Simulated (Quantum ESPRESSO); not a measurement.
Computed results, one entry a study.

```cif
data_nabi
_symmetry_space_group_name_H-M 'P4/mmm'
_symmetry_Int_Tables_number 123
_cell_length_a 3.3281
_cell_length_b 3.3281
_cell_length_c 4.7919
_cell_angle_alpha 90.000
_cell_angle_beta 90.000
_cell_angle_gamma 90.000
_cell_volume 53.08
loop_
_atom_site_label
_atom_site_type_symbol
_atom_site_symmetry_multiplicity
_atom_site_Wyckoff_symbol
_atom_site_fract_x
_atom_site_fract_y
_atom_site_fract_z
_atom_site_occupancy
Na1 Na 1 d 0.50000 0.50000 0.50000 1
Bi1 Bi 1 a 0.00000 0.00000 0.00000 1
_calc_subject 'NaBi (P4/mmm): zone-centre phonons'
_calc_method 'DFT LDA, scalar-relativistic, plane waves, PseudoDojo norm-conserving pseudopotentials'
_calc_program 'Quantum ESPRESSO 7.5'
_calc_settings_of_one_run 'cutoff 88 Ry, 12×12×8 k-mesh, Marzari-Vanderbilt occupations, smearing width 0.02 Ry, response threshold 1.00e-18, q point (0, 0, 0)'
_calc_notes 'These are harmonic frequencies at zero temperature: anharmonic shifts and linewidths and thermal expansion are left out. Spin-orbit coupling is left out, which can matter for the heavy elements here. In a metal the frequencies hang on the k mesh and the smearing, most of all near Kohn anomalies. The structure comes from a database and need not be the phase that is stable at ambient conditions.'
_calc_space_group_after_relaxation 'P4/mmm'
_calc_volume_per_atom '26.5 Å³'
_calc_highest_optical_zone_centre_mode_no_lo_to_term '166.7 cm⁻¹'
_calc_lowest_optical_zone_centre_mode '103.8 cm⁻¹'
_calc_imaginary_optical_modes_at_the_zone_centre_no_q_mesh_in_this_session 'none'
```

Measured cost of this study's runs, whether or not they are used above (LDA, NaBi, 2 atoms), on shared hosts:

| program | run | k-mesh | cutoff | hardware | wall time |
| --- | --- | --- | --- | --- | --- |
| Quantum ESPRESSO's pw.x | SCF | 6×6×4 | 88 Ry | 4 MPI ranks of Intel Xeon at 2.70GHz | 7.5 s |
| Quantum ESPRESSO's pw.x | cell relaxation | 12×12×8 | 106 Ry | 4 MPI ranks of Intel Xeon at 2.70GHz | 6.5 min |
| Quantum ESPRESSO's pw.x | SCF | 12×12×8 | 88 Ry | 4 MPI ranks of Intel Xeon at 2.70GHz | 31 s |
| Quantum ESPRESSO's ph.x | phonons by linear response | 12×12×8 | 88 Ry | 4 MPI ranks of Intel Xeon at 2.70GHz | 9.9 min |
| Quantum ESPRESSO's dynmat.x | zone-centre modes, IR and Raman | 12×12×8 | 88 Ry | 1 thread of Intel Xeon at 2.70GHz | 0.72 s |

Each time is that of one step. Some steps read the files of earlier runs, which need not all be listed here.

[Host names and launcher messages were left out of these logs when they were recorded.]

[Logs are printed without paths, hosts, clocks, repeated set-up lines and the standing remarks that a program may print on its own settings, such as how far it seeks lower states.]

[Hosts, paths, dates, database ids (printed as entryN), source tags and the programs' standing remarks are cut or masked in the printed files.]
